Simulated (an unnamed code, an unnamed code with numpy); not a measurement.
## CeO2: Seebeck coefficient, 600 K against p-type doping, fitted and tested on a withheld row

System: CeO2, 1 Ce and 2 O in the cell, space group Fm-3m. Cell as run: a = 3.817, b = 3.817, c = 3.817 Å, angles 60.0, 60.0, 60.0°, 3 atoms. From the study “Carriers in CeO2”.

Method: DFT PBEsol, scalar-relativistic, plane waves, PAW; PAW set soft_1 (unnamed code). Settings shared by all rows: cutoff 600 eV. A second conduction valley lies only 0.029 eV higher, about kT at 300 K or less and within the error of the functional, so it shares the electrons and the place of the minimum is not settled. Semilocal functionals usually give gaps that are too small, and light masses that are too light along with them. Spin–orbit coupling is left out, which can shift and split bands of the heavier elements. The run has no spin, although the cell holds d or f elements that can carry moments.

Boltzmann transport in rigid bands with a constant relaxation time, without phonon drag. Mean of the diagonal.

Results; the value marked ? is withheld:

| p-type doping (cm⁻³) | Seebeck coefficient, 600 K (μV/K) |
| --- | --- |
| 1.000e17 | ? |
| 1.000e18 | 848.7 |
| 3.000e18 | 754.0 |
| 1.000e19 | 650.3 |
| 3.000e19 | 555.7 |
| 1.000e20 | 452.3 |
| 3.000e20 | 358.7 |
| 1.000e21 | 258.4 |

Choose a law, fit it, and give the withheld Seebeck coefficient, 600 K (p-type doping = 1.000e17 cm⁻³).

**Law.** For a non-degenerate semiconductor the Seebeck coefficient moves by (k/e) ln 10 = 198 μV/K for each decade of carriers, a straight line in log10 n. Only rows with |S| over 200 μV/K (a picked bound, near the onset of degeneracy) and past any maximum of |S| are used. In symbols, S = c0 + c1 log10 n, with Seebeck coefficient, 600 K in μV/K.

**Fit.** Least squares on 7 rows: the means are 19.4901 for log10 n and 554.014 for the value; the sums about the means are Sxx = 7.00091 and Sxy = -1379.9. So c1 = Sxy/Sxx = -197.102 and c0 = 554.014 − c1 × 19.4901 = 4395.57.

| p-type doping (cm⁻³) | log10 n | computed | fit | computed − fit |
| --- | --- | --- | --- | --- |
| 1.000e18 | 18 | 848.7 | 847.73 | 0.97 |
| 3.000e18 | 18.477 | 754.0 | 753.72 | 0.28 |
| 1.000e19 | 19 | 650.3 | 650.63 | -0.33 |
| 3.000e19 | 19.477 | 555.7 | 556.61 | -0.91 |
| 1.000e20 | 20 | 452.3 | 453.53 | -1.23 |
| 3.000e20 | 20.477 | 358.7 | 359.51 | -0.81 |
| 1.000e21 | 21 | 258.4 | 256.43 | 1.97 |

The slope is -197 μV/K a decade, 99 % of the non-degenerate 198.

**Prediction.** At p-type doping = 1.000e17 cm⁻³, log10 n = 17, so the law predicts 1044.84 μV/K. The computed value is 1047.1 μV/K, 2.26 above the prediction (0.2 % of it). The row lies beyond the fitted rows, so this is an extrapolation. The miss is 2.1 times the rms residual of the fit, 1.07.

Measured cost of this study's runs, whether or not they are used above (unnamed code, PBEsol, CeO2, 3 atoms, cutoff 600 eV), all on 8 threads of Arm Neoverse V2, shared host:

| run | k-mesh | dense mesh | runs | wall time |
| --- | --- | --- | --- | --- |
| SCF | 6×6×6 | – | 1 | 0.44 s |
| cell relaxation | 8×8×8 | – | 2 | 1 to 1.8 s each |
| SCF, dense-mesh levels and bands, from a saved state | 8×8×8 | 18×18×18 | 1 | 1.5 s |
| SCF and states at listed k-points, from a saved state | 8×8×8 | – | 3 | 0.59 to 1.2 s each |

Each time is that of one step. Some steps read the files of earlier runs, which need not all be listed here.

[Hosts, paths, dates, database ids (printed as entryN), source tags and the programs' standing remarks are cut or masked in the printed files.]
